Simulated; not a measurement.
# In2Pt (Damiaoite, Fm-3m): from the cell to its phonons, part 3 of 3

Aim: the vibrations of In2Pt (Damiaoite, Fm-3m), their spectra, and whether the structure is stable.

DFT PBEsol, scalar-relativistic, plane waves, PAW; PAW set soft_1.

So far. Step 3 (Relaxing to small forces for the phonons): The forces vanish by symmetry and the pressure is 0.000 GPa, within the tolerances set. The cell now holds 21.55 Å³/atom. Step 4 (Linear response at the zone centre): Before it was imposed, the acoustic sum rule was missed by 3.7e-5 eV/Å². Small misses are needed for a sound result but don't prove that mesh and cutoff are converged. The lowest optical mode is real, 137 cm⁻¹. The relaxed cell has a = 6.371 Å (conventional setting).

**5. Response at finite wavevector (continued)**

Phonopy on the run's constants, 15x15x15 mesh, Gaussian sigma 2.0 cm-1. Interpolated from a 4×4×4 q mesh. Table of partial phonon density of states by wavenumber; read off at these points; values in 1/cm⁻¹/cell:

```
wavenumber (cm⁻¹)       In       Pt
             -5.0   8.3e-7   8.3e-7
              0.0   9.7e-5   7.7e-5
              5.0   4.7e-5   3.7e-5
             10.0   7.6e-4   6.5e-4
             15.0  0.00107   9.5e-4
             20.0  0.00239  0.00215
             25.0  0.00421  0.00392
             30.0  0.00522  0.00516
             35.0  0.00884  0.00913
             40.0   0.0114   0.0127
             45.0   0.0149   0.0182
             50.0   0.0233   0.0314
             55.0   0.0256   0.0368
             55.7   0.0256   0.0372
             60.0   0.0243   0.0383
             65.0   0.0201   0.0327
             70.0   0.0160   0.0251
             75.0   0.0119   0.0198
             80.0  0.00655   0.0112
             85.0   0.0107   0.0164
             90.0   0.0581   0.0367
             93.4   0.0844   0.0512
             95.0   0.0823   0.0482
            100.0   0.0605   0.0161
            105.0   0.0540  0.00625
            110.0   0.0550  0.00779
            115.0   0.0606   0.0123
            120.0   0.0660   0.0128
            122.6   0.0699   0.0129
            125.0   0.0647   0.0118
            130.0   0.0402  0.00941
            135.0   0.0250  0.00805
            140.0   0.0255   0.0140
            145.0   0.0634   0.0328
            150.0   0.0991   0.0419
            155.0    0.111   0.0328
            156.7    0.114   0.0302
            160.0   0.0916   0.0250
            165.0   0.0490   0.0166
            170.0  0.00539  0.00185
            175.0   9.2e-6        0
```

Harmonic thermodynamic functions per atom, from the density of states. Interpolated from a 4×4×4 q mesh. Thermodynamic functions, by row:

```
T (K)  F_vib (meV/atom)  S (J/mol-atom/K)  C_V (J/mol-atom/K)
    0             20.68                 0                   0
   50             19.57             6.628               11.83
  100             13.12             17.89               19.96
  200            -14.05             33.18               23.52
  300            -53.78              42.9                24.3
  400            -102.1             49.93               24.57
  500            -156.8             55.43               24.71
  600            -216.6             59.94               24.78
  700            -280.8             63.76               24.82
  800            -348.6             67.08               24.85
  900            -419.7             70.01               24.87
 1000            -493.6             72.63               24.88
```

Harmonic mean-square displacement, third of the trace. Interpolated from a 4×4×4 q mesh. Mean square displacements, by row:

```
T (K)  In1 U_eq (Å²)  In2 U_eq (Å²)  Pt3 U_eq (Å²)
    0        0.00145        0.00145        0.00111
  100          0.003          0.003        0.00282
  300         0.0081         0.0081        0.00792
  600        0.01602        0.01602        0.01574
```

Symmetry leaves 8 wavevectors to solve. The lowest mode among them, the acoustic zeros apart, lies at q = (0, 0, 0.25) and is real, 34.0 cm⁻¹.

**6. Isotope substitution**

An isotope changes the mass and not the force constants, so no new electronic calculation is needed; the shifts show which modes move this element.

The same force constants with the mass of In changed from 114.818 to 112.904 u (phonopy, no LO-TO term). Both lists are sorted by frequency; levels can cross, so a row need not hold one and the same mode. Modes under 3 cm⁻¹ are left out. Isotope shifts, by row:

```
          q  rank  natural mass (cm⁻¹)  changed mass (cm⁻¹)
      0 0 0     4                137.2                138.4
      0 0 0     5                137.2                138.4
      0 0 0     6                137.2                138.4
      0 0 0     7                139.4                  140
      0 0 0     8                139.4                  140
      0 0 0     9                139.4                  140
   0 0 0.25     1                33.99                34.13
   0 0 0.25     2                33.99                34.13
   0 0 0.25     3                74.59                74.85
   0 0 0.25     4                117.2                118.1
   0 0 0.25     5                125.6                126.6
   0 0 0.25     6                125.6                126.6
   0 0 0.25     7                146.6                147.3
   0 0 0.25     8                146.6                147.3
   0 0 0.25     9                149.6                150.5
   0 0 -0.5     1                 49.8                49.96
   0 0 -0.5     2                 49.8                49.96
   0 0 -0.5     3                101.2                101.6
   0 0 -0.5     4                  121                  122
   0 0 -0.5     5                  121                  122
   0 0 -0.5     6                127.7                128.8
   0 0 -0.5     7                138.7                139.5
   0 0 -0.5     8                149.2                  150
   0 0 -0.5     9                149.2                  150
0 0.25 0.25     1                44.03                44.21
0 0.25 0.25     2                44.03                44.21
0 0.25 0.25     3                82.71                82.92
0 0.25 0.25     4                110.8                111.8
0 0.25 0.25     5                  115                115.7
0 0.25 0.25     6                  115                115.7
0 0.25 0.25     7                144.7                145.5
0 0.25 0.25     8                157.7                158.7
0 0.25 0.25     9                157.7                158.7
```

A mode of this element alone would shift by +0.84 %. The highest zone-centre frequency without the field goes from 139.4 to 140.0 cm⁻¹ (+0.4 %). The product of the frequency ratios over all optical modes at Γ is 1.038; the product rule, (m/m′)^(3k/2) (M′/M)^(3/2) with k = 2 such atoms and M the mass of the cell, gives 1.038.

**7. Summary of results**

| Item | Value |
| --- | --- |
| space group after relaxation (within 0.01 Å) | Fm-3m |
| volume per atom | 21.6 Å³ |
| electronic character | no gap on this mesh |
| highest optical mode at the zone centre (no LO-TO term) | 139 cm⁻¹ |
| lowest optical zone-centre mode | 137 cm⁻¹ |
| lowest mode on the q mesh (acoustic modes at Γ apart) | 34.0 cm⁻¹ |
| highest frequency on the path or at a solved wavevector | 169 cm⁻¹ |
| zero-point energy per atom | 20.7 meV |
| heat capacity at 300 K | 24.3 J/(mol atoms K) |
| vibrational entropy at 300 K | 42.9 J/(mol atoms K) |
| Debye temperature (second moment) | 219 K |
| imaginary modes on the 4×4×4 q mesh | none |

What this shows: The structure is a minimum as far as tested: no mode is imaginary at the 8 irreducible wavevectors of the 4×4×4 mesh, and the softest away from the acoustic zeros lies at 34 cm⁻¹. The optical modes at Γ span 137 to 139 cm⁻¹. With no gap, or one that is small against the smearing, the frequencies hang on the k mesh and the smearing, most of all near Kohn anomalies. Spin-orbit coupling is left out, which can matter for the heavy elements here. The PAW files were made for PBE and serve the other functionals too. These are harmonic frequencies at zero temperature: anharmonic shifts, linewidths and thermal expansion are left out.

Wall times in the study that this comes from, which may hold more runs than are used here (PBEsol, In2Pt, 3 atoms, cutoff 420 eV), all on 4 threads of Arm Neoverse V1, shared host:

| run | k-mesh | q-mesh | runs | wall time |
| --- | --- | --- | --- | --- |
| SCF | 6×6×6 | – | 1 | 0.66 s |
| cell relaxation | 12×12×12 | – | 2 | 6.9 to 7.5 s each |
| DFPT phonons | 12×12×12 | – | 1 | 22 s |
| DFPT phonons | 12×12×12 | 4×4×4 | 3 | 12 to 13 min each |
| SCF | 12×12×12 | – | 2 | 1.9 to 2 s each |

[Logs are printed without paths, hosts, clocks, repeated set-up lines and the standing remarks that a program may print on its own settings, such as how far it seeks lower states.]

[Hosts, paths, dates, database ids (printed as entryN), source tags and the programs' standing remarks are cut or masked in the printed files.]
